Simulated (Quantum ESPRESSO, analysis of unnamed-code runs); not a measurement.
Computed results, one entry a study.

## Vibrations at O_P in GaP (F-43m) from displaced atoms (Quantum ESPRESSO)

The cell holds 54 atoms: 27 Ga, 26 P and 1 O. Cell: a = 11.657 Å, b = 11.657 Å, c = 11.657 Å, α = 60.0°, β = 60.0°, γ = 60.0°. It derives from GaP. Nearest the centre at fractional (0.583, 0.583, 0.250): O26 at 0.01 Å, Ga51 at 2.14 Å, Ga33 at 2.14 Å, Ga49 at 2.14 Å, Ga45 at 2.15 Å, P32 at 3.83 Å, P14 at 3.83 Å, P28 at 3.83 Å. The cell carries charge −1.

| Quantity | Value |
| --- | --- |
| method | Quantum ESPRESSO plane-wave DFT, PBE, GBRV 1.5 PBE potentials; relaxation of all atoms of a defect supercell at fixed charge in a uniform background (and 2 further levels or steps) |
| program | Quantum ESPRESSO 7.5 and analysis of the unnamed code runs 0.2.0 |
| settings of one run | cutoff 612.256 eV, 333 bands, valence Ga: 19.0, P: 5.0, O: 6.0 e, potential kinds Ga: us, P: us, O: us |
| cost | 31 runs, 2.5 h in all on 4 MPI ranks of Arm Neoverse N1, shared host (the runs of this entry) |
| notes | The cell carries charge −1 in a uniform background. Limits: harmonic modes at zero temperature, one cell at the zone centre, and PBE’s own bond lengths, which move frequencies by a few per cent; hydrogen in a bridge or a short hydrogen bond is strongly anharmonic, and modes on the outer displaced atoms depend on the cut. |
| atoms displaced | 5 |
| highest modes | 229, 226, 224, 214 cm⁻¹ |
| highest mode lies on | O26, share 0.73 |

The highest mode lies at 229 cm⁻¹, with a share of 0.73 on O26. In the relaxed cell the nearest neighbours of O26 are Ga49 at 2.14 Å, Ga33 at 2.14 Å and Ga51 at 2.15 Å.

[Hosts, paths, dates, database ids (printed as entryN), source tags and the programs' standing remarks are cut or masked in the printed files.]
